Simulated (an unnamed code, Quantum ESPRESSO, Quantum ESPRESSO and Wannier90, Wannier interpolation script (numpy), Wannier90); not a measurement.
## Cs: spin Hall conductivity from Wannier functions

How well does Cs turn a charge current into a spin current?

Calculated with Quantum ESPRESSO and Wannier90; PBEsol, plane waves, spinors with spin–orbit coupling; Wannier interpolation.

### Step 1. The starting structure

It takes space group Im-3m (No. 229, cubic). Conventional cell: a = 6.067 Å, b = 6.067 Å, c = 6.067 Å, α = 90.00°, β = 90.00°, γ = 90.00°.

The cell is taken from the Crystallography Open Database. 

### Step 2. SCF on spinors

A spin Hall current needs spin–orbit coupling here, so the states are spinors from the start. The run fixes the density and the energy scale for the windows of the Wannier step.

The input, scf.in:

```
&control
  calculation = 'scf', prefix = 'w', outdir = './tmp', pseudo_dir = './pseudo'
/
&system
  ibrav = 0, nat = 1, ntyp = 1
  ecutwfc = 43
  occupations = 'smearing', smearing = 'fd', degauss = 0.003675
  nbnd = 19
  noncolin = .true., lspinorb = .true.
/
&electrons
  conv_thr = 1e-09, mixing_beta = 0.4, mixing_mode = 'plain', electron_maxstep = 100
/
CELL_PARAMETERS angstrom
 -3.03350000 3.03350000 3.03350000
 3.03350000 -3.03350000 3.03350000
 3.03350000 3.03350000 -3.03350000
ATOMIC_SPECIES
 Cs 1.0 Cs.upf
ATOMIC_POSITIONS crystal
 Cs 0.00000000 0.00000000 0.00000000
K_POINTS automatic
 5 5 5 0 0 0
```

On the command line:

```sh
> OMP_NUM_THREADS=1 mpirun -n 2 pw.x -nk 2 -in scf.in > scf.out
```

Output:

```text
[excerpt: banner, timings and solver notes left out]
Program PWSCF v.7.5 starts
     bravais-lattice index     =            0
     lattice parameter (alat)  =       9.9290  a.u.
     unit-cell volume          =     753.5093 (a.u.)^3
     number of atoms/cell      =            1
     number of atomic types    =            1
     number of electrons       =         9.00
     number of Kohn-Sham states=           19
     kinetic-energy cutoff     =      43.0000  Ry
     charge density cutoff     =     172.0000  Ry
     scf convergence threshold =      1.0E-09
     mixing beta               =       0.4000
     number of iterations used =            8  plain     mixing
     Exchange-correlation= PBESOL
                           (   1   4  10   8   0   0   0)
     Non magnetic calculation with spin-orbit
     celldm(1)=   9.928954  celldm(2)=   0.000000  celldm(3)=   0.000000
     celldm(4)=   0.000000  celldm(5)=   0.000000  celldm(6)=   0.000000
     crystal axes: (cart. coord. in units of alat)
               a(1) = (  -0.577350   0.577350   0.577350 )
               a(2) = (   0.577350  -0.577350   0.577350 )
               a(3) = (   0.577350   0.577350  -0.577350 )
     reciprocal axes: (cart. coord. in units 2 pi/alat)
               b(1) = ( -0.000000  0.866025  0.866025 )
               b(2) = (  0.866025 -0.000000  0.866025 )
               b(3) = (  0.866025  0.866025  0.000000 )
     PseudoPot. # 1 for Cs read from file:
     ./pseudo/Cs.upf
     Pseudo is Norm-conserving + core correction, Zval =  9.0
     Generated using ONCVPSP code by D. R. Hamann
     atomic species   valence    mass     pseudopotential
     Cs                9.00     1.00000     Cs( 1.00)
     48 Sym. Ops., with inversion, found
   Cartesian axes
     site n.     atom                  positions (alat units)
         1        Cs     tau(   1) = (   0.0000000   0.0000000   0.0000000  )
     number of k points=    10  Fermi-Dirac smearing, width (Ry)=  0.0037
                       cart. coord. in units 2pi/alat
        k(    1) = (   0.0000000   0.0000000   0.0000000), wk =   0.0080000
        k(    2) = (   0.1732051   0.1732051   0.0000000), wk =   0.0960000
        k(    3) = (   0.3464102   0.3464102   0.0000000), wk =   0.0960000
        k(    4) = (   0.3464102   0.1732051   0.1732051), wk =   0.1920000
        k(    5) = (   0.5196152   0.3464102   0.1732051), wk =   0.1920000
        k(    6) = (   0.3464102   0.3464102   0.3464102), wk =   0.0640000
        k(    7) = (   0.0000000   0.0000000   0.3464102), wk =   0.0480000
        k(    8) = (   0.0000000  -0.1732051   0.5196152), wk =   0.1920000
[... cut ...]
     2.6614   2.6615   3.1654   3.1654   3.6899   3.6900   5.3952   5.3953
     6.0852   6.0853   6.3114
          k = 0.3464 0.3464 0.3464 (  3583 PWs)   bands (ev):
   -21.5082 -21.5082  -9.4568  -9.4568  -7.8476  -7.8476  -7.7992  -7.7992
     2.7210   2.7210   3.3995   3.3996   3.4573   3.4573   5.3100   5.3100
     6.1478   6.1656   6.1842
          k = 0.0000 0.0000 0.3464 (  3600 PWs)   bands (ev):
   -21.5109 -21.5109  -9.4366  -9.4366  -7.8024  -7.8024  -7.7823  -7.7823
     1.4257   1.4257   4.2136   4.2136   4.5086   4.5086   4.5617   4.5617
     5.3066   5.3066   6.1328
          k = 0.0000-0.1732 0.5196 (  3580 PWs)   bands (ev):
   -21.5069 -21.5069  -9.4615  -9.4615  -7.8580  -7.8580  -7.7997  -7.7997
     2.3818   2.3818   3.3480   3.3480   4.3442   4.3442   4.6024   4.6024
     5.7101   5.7103   6.3885
          k =-0.6928-0.1732-0.1732 (  3577 PWs)   bands (ev):
   -21.5051 -21.5051  -9.4716  -9.4716  -7.8687  -7.8687  -7.8198  -7.8198
     3.0631   3.0631   3.1195   3.1195   3.6706   3.6706   5.3648   5.3648
     5.4656   5.4656   6.3675
          k = 0.0000 0.0000 0.6928 (  3580 PWs)   bands (ev):
   -21.5034 -21.5034  -9.4793  -9.4793  -7.8598  -7.8598  -7.8523  -7.8523
     2.8604   2.8604   3.0737   3.0737   4.8556   4.8556   5.0150   5.0150
     5.0867   5.0867   6.5038
     the Fermi energy is     2.3422 ev
!    total energy              =     -46.77349807 Ry
     estimated scf accuracy    <          1.7E-10 Ry
     smearing contrib. (-TS)   =      -0.00090415 Ry
     internal energy E=F+TS    =     -46.77259392 Ry
     The total energy is F=E-TS. E is the sum of the following terms:
     one-electron contribution =     -17.33581019 Ry
     hartree contribution      =       9.87465446 Ry
     xc contribution           =     -13.60025436 Ry
     ewald contribution        =     -25.71118383 Ry
     convergence has been achieved in   7 iterations
     XML data file, charge density, pseudopotentials, collected wavefunctions
     Called by init_run:
     Called by electrons:
     Called by c_bands:
     Called by *egterg:
     Called by h_psi:
                                        0.00s GPU  (     257 calls)
     General routines
     Parallel routines
=------------------------------------------------------------------------------=
   JOB DONE.
=------------------------------------------------------------------------------=
=------------------------------------------------------------------------------=
   JOB DONE.
=------------------------------------------------------------------------------=
```

Wall time 28 s (2 MPI ranks of Arm Neoverse N1, shared host).

This step gave:

| Item | Value |
| --- | --- |
| Fermi energy | 2.342 eV |

The run, held to time reversal, converged; its Fermi energy lies at 2.34 eV on this program's zero.

### Step 3. States along a path

A path that lies mostly off the mesh serves as the test of the interpolation.

The input, bands.in:

```
&control
  calculation = 'bands', prefix = 'w', outdir = './tmp', pseudo_dir = './pseudo', verbosity = 'low'
/
&system
  ibrav = 0, nat = 1, ntyp = 1
  ecutwfc = 43
  occupations = 'smearing', smearing = 'fd', degauss = 0.003675
  nbnd = 19
  noncolin = .true., lspinorb = .true.
/
&electrons
  conv_thr = 1e-09, mixing_beta = 0.4, mixing_mode = 'plain', electron_maxstep = 100, diago_full_acc = .true.
/
CELL_PARAMETERS angstrom
 -3.03350000 3.03350000 3.03350000
 3.03350000 -3.03350000 3.03350000
 3.03350000 3.03350000 -3.03350000
ATOMIC_SPECIES
 Cs 1.0 Cs.upf
ATOMIC_POSITIONS crystal
 Cs 0.00000000 0.00000000 0.00000000
K_POINTS crystal_b
6
 0.00000000 0.00000000 0.00000000 10
 0.50000000 -0.50000000 0.50000000 10
 -0.00000000 0.00000000 0.50000000 10
 0.00000000 0.00000000 0.00000000 10
 0.25000000 0.25000000 0.25000000 10
 0.50000000 -0.50000000 0.50000000 10
```

On the command line:

```sh
> OMP_NUM_THREADS=1 mpirun -n 2 pw.x -nk 2 -in bands.in > bands.out
```

Output:

```text
[excerpt: banner, timings and solver notes left out]
[banner, memory and clock lines left out]
     bravais-lattice index     =            0
     lattice parameter (alat)  =       9.9290  a.u.
     unit-cell volume          =     753.5093 (a.u.)^3
     number of atoms/cell      =            1
     number of atomic types    =            1
     number of electrons       =         9.00
     number of Kohn-Sham states=           19
     kinetic-energy cutoff     =      43.0000  Ry
     charge density cutoff     =     172.0000  Ry
     Exchange-correlation= PBESOL
[...]
5.4083   5.4083   6.7082
          k = 0.0433 0.8227 0.0433 (  3570 PWs)   bands (ev):
   -21.5026 -21.5026  -9.4843  -9.4843  -7.8653  -7.8653  -7.8611  -7.8611
     2.9384   2.9384   2.9426   2.9426   5.0080   5.0080   5.3035   5.3035
     5.4316   5.4316   6.8059
          k = 0.0000 0.8660 0.0000 (  3564 PWs)   bands (ev):
   -21.5024 -21.5024  -9.4854  -9.4854  -7.8648  -7.8648  -7.8648  -7.8648
     2.9263   2.9263   2.9263   2.9263   5.1452   5.1452   5.4452   5.4452
     5.4452   5.4452   6.8099
     XML data file, pseudopotentials, collected wavefunctions
                                        0.00s GPU  (    2399 calls)
                                        0.00s GPU  (    2399 calls)
```

It took 3.3 min on 2 MPI ranks; 6.6 min of CPU time.

### Step 4. Non-self-consistent run

This interface needs every point of a uniform mesh, without symmetry, and many empty states for the outer window.

The input, nscf.in:

```
&control
  calculation = 'nscf', prefix = 'w', outdir = './tmp', pseudo_dir = './pseudo', verbosity = 'low'
/
&system
  ibrav = 0, nat = 1, ntyp = 1
  ecutwfc = 43
  occupations = 'smearing', smearing = 'fd', degauss = 0.003675
  nbnd = 26
  noncolin = .true., lspinorb = .true.
  nosym = .true., noinv = .true.
/
&electrons
  conv_thr = 1e-09, mixing_beta = 0.4, mixing_mode = 'plain', electron_maxstep = 100, diago_full_acc = .true.
/
CELL_PARAMETERS angstrom
 -3.03350000 3.03350000 3.03350000
 3.03350000 -3.03350000 3.03350000
 3.03350000 3.03350000 -3.03350000
ATOMIC_SPECIES
 Cs 1.0 Cs.upf
ATOMIC_POSITIONS crystal
 Cs 0.00000000 0.00000000 0.00000000
K_POINTS crystal
27
 0.0000000000 0.0000000000 0.0000000000 0.03703704
 0.0000000000 0.0000000000 0.3333333333 0.03703704
 0.0000000000 0.0000000000 0.6666666667 0.03703704
 ... (the rest of the uniform mesh)
```

On the command line:

```sh
> OMP_NUM_THREADS=1 mpirun -n 2 pw.x -nk 2 -in nscf.in > nscf.out
```

Output:

```text
[excerpt: banner, timings and solver notes left out]
[banner, memory and clock lines left out]
     bravais-lattice index     =            0
     lattice parameter (alat)  =       9.9290  a.u.
     unit-cell volume          =     753.5093 (a.u.)^3
     number of atoms/cell      =            1
     number of atomic types    =            1
     number of electrons       =         9.00
     number of Kohn-Sham states=           26
     kinetic-energy cutoff     =      43.0000  Ry
     charge density cutoff     =     172.0000  Ry
[...]
8.2767   8.2767
          k = 1.1547 1.1547 1.1547 (  3595 PWs)   bands (ev):
   -21.5075 -21.5075  -9.4613  -9.4613  -7.8622  -7.8622  -7.7956  -7.7956
     3.1336   3.1336   3.1570   3.1570   3.2462   3.2462   5.6784   5.6784
     5.8515   5.8515   5.9005   5.9005   7.6520   7.6520   7.6814   7.6814
     8.3762   8.3762
     the Fermi energy is     2.4049 ev
     (compare with:     2.3422 eV, computed in scf)
     XML data file, pseudopotentials, collected wavefunctions
                                        0.00s GPU  (    1050 calls)
                                        0.00s GPU  (    1050 calls)
```

Run time: 2.7 min. Hardware: 2 MPI ranks.

### Step 5. The interface to Wannier90

Overlaps between neighbouring points give spreads and the position operator; the spin matrices serve the spin current.

The input, pw2wan.in:

```
&inputpp
  outdir = './tmp', prefix = 'w', seedname = 'w'
  write_mmn = .true., write_amn = .true., write_spn = .true., spn_formatted = .true.
/
```

On the command line:

```sh
> OMP_NUM_THREADS=1 mpirun -n 2 pw2wannier90.x -in pw2wan.in > pw2wannier90.out
```

Output:

```text
[excerpt: banner, timings and solver notes left out]
[banner, memory and clock lines left out]
     Reading nscf_save data
     ./tmp/w.save/
     IMPORTANT: XC functional enforced from input :
     Exchange-correlation= PBESOL
                           (   1   4  10   8   0   0   0)
     Any further DFT definition will be discarded
     Please, verify this is what you really want
     Reading collected, re-writing distributed wavefunctions
      Spin CASE ( non-collinear )
  Wannier mode is: standalone
  -----------------
  *** Reading nnkp
  -----------------
[...]
0.000000    0.000000    0.000000  1  1  1    1.000000
[... cut ...]
  *** Compute  A projections
  Number of local k points =       27
  AMN calculated
  ---------------
  *** Compute  M
  ---------------
  Number of local k points =       27
  MMN calculated
  ------------------
  *** Compute  Spin
  ------------------
  Number of local k points =       27
  SPIN calculated
  *** Orbital terms are not computed
  *** SHC terms are not computed
  ----------------
  *** Write bands
  ----------------
  *** Plot info is not printed
  *** Parity info is not printed
  ------------
  *** Stop pp
  ------------
     Internal routines:
     Internal routines:
```

Elapsed: 18 s, on 2 MPI ranks; 35 s of CPU time.

### Step 6. Wannier90

Wannier90 first disentangles the subspace, then fixes the gauge.

The input, w.win:

```
num_wann = 8
num_bands = 18
exclude_bands = 1-8
dis_win_max = 7.59
dis_froz_max = 4.69
dis_num_iter = 200
dis_conv_tol = 1e-7
dis_mix_ratio = 0.8
num_iter = 200
conv_tol = 1e-6
conv_window = 4
num_print_cycles = 50
guiding_centres = true
spinors = true
spn_formatted = true
write_u_matrices = true
begin projections
f=0.000000,0.000000,0.000000:s;p
end projections
begin unit_cell_cart
ang
 -3.03350000 3.03350000 3.03350000
 3.03350000 -3.03350000 3.03350000
 3.03350000 3.03350000 -3.03350000
end unit_cell_cart
begin atoms_frac
Cs 0.00000000 0.00000000 0.00000000
end atoms_frac
mp_grid = 3 3 3
begin kpoints
 0.0000000000 0.0000000000 0.0000000000
 0.0000000000 0.0000000000 0.3333333333
 0.0000000000 0.0000000000 0.6666666667
 ... (the rest of the uniform mesh)
end kpoints
```

On the command line:

```sh
> OMP_NUM_THREADS=1 mpirun -n 2 wannier90.x w > wannier90.out
```

Output:

```text
[excerpt: banners, tables of k-points and intermediate centres left out]
                                    SYSTEM
                                    ------
                              Lattice Vectors (Ang)
                    a_1    -3.033500   3.033500   3.033500
                    a_2     3.033500  -3.033500   3.033500
                    a_3     3.033500   3.033500  -3.033500
                   Unit Cell Volume:     111.65855  (Ang^3)
                        Reciprocal-Space Vectors (Ang^-1)
                    b_1     0.000000   1.035633   1.035633
                    b_2     1.035633   0.000000   1.035633
                    b_3     1.035633   1.035633   0.000000
 *----------------------------------------------------------------------------*
 |   Site       Fractional Coordinate          Cartesian Coordinate (Ang)     |
 +----------------------------------------------------------------------------+
 | cs   1   0.00000   0.00000   0.00000   |    0.00000   0.00000   0.00000    |
 *----------------------------------------------------------------------------*
                                ------------
                                K-POINT GRID
                                ------------
[... cut ...]
        Final Omega_I    33.35619023 (Ang^2)
 +----------------------------------------------------------------------------+
 Writing checkpoint file w.chk... done
 *------------------------------- WANNIERISE ---------------------------------*
[... further iterations ...]
 Initial State
[... further iterations ...]
    100    -0.237E-01     0.9981956262       46.6844429627       0.50  <-- CONV
    150    -0.282E-02     0.2784565092       46.0288815137       0.61  <-- CONV
    200    -0.247E-01     0.9945450356       45.8007916792       0.72  <-- CONV
 Final State
  WF centre and spread    1  (  1.544017, -1.525325, -1.491767 )     4.71941234
  WF centre and spread    2  (  1.543165,  1.547917, -1.515258 )     5.68545142
  WF centre and spread    3  (  1.422402, -1.496131,  1.577983 )     5.52723087
  WF centre and spread    4  ( -0.165723,  1.931371, -1.948983 )     6.63579843
  WF centre and spread    5  ( -0.000590,  0.001012,  0.003967 )     5.00623709
  WF centre and spread    6  ( -1.342637,  2.531634,  0.903014 )     6.70108567
  WF centre and spread    7  (  1.484151,  1.556766,  1.566594 )     4.91369331
  WF centre and spread    8  ( -1.211742, -0.878957, -2.502527 )     6.61188252
  Sum of centres and spreads (  3.273042,  3.668286, -3.406978 )    45.80079167
         Spreads (Ang^2)       Omega I      =    33.356190230
        ================       Omega D      =     1.290194966
                               Omega OD     =    11.154406483
    Final Spread (Ang^2)       Omega Total  =    45.800791679
 Writing checkpoint file w.chk... done
 *---------------------------------------------------------------------------*
 |                               PLOTTING                                    |
 *---------------------------------------------------------------------------*
 *===========================================================================*
 *===========================================================================*
 All done: wannier90 exiting
```

Wannier90's subspace iteration was stopped at its cap, which is common practice; the check of the interpolation is the first test of the model.

This step gave:

```
gauge-invariant spread : 33.36 Å²
diagonal spread        : 1.290 Å²
off-diagonal spread    : 11.15 Å²
total spread           : 45.80 Å²
```

[end of part 1 of 2]

[Logs and program files are shortened in this print: banners, set-up blocks, solver, clock and traceback lines can be left out without a mark of their own.]

[Logs are printed without paths, hosts, clocks, repeated set-up lines and the standing remarks that a program may print on its own settings, such as how far it seeks lower states.]

[Hosts, paths, dates, database ids (printed as entryN), source tags and the programs' standing remarks are cut or masked in the printed files.]

[Where a cell is said to come from a database of computed structures, the database is the Materials Project.]

[Lattice constants of own cells that a recipe calls measured were typed without a cited source.]
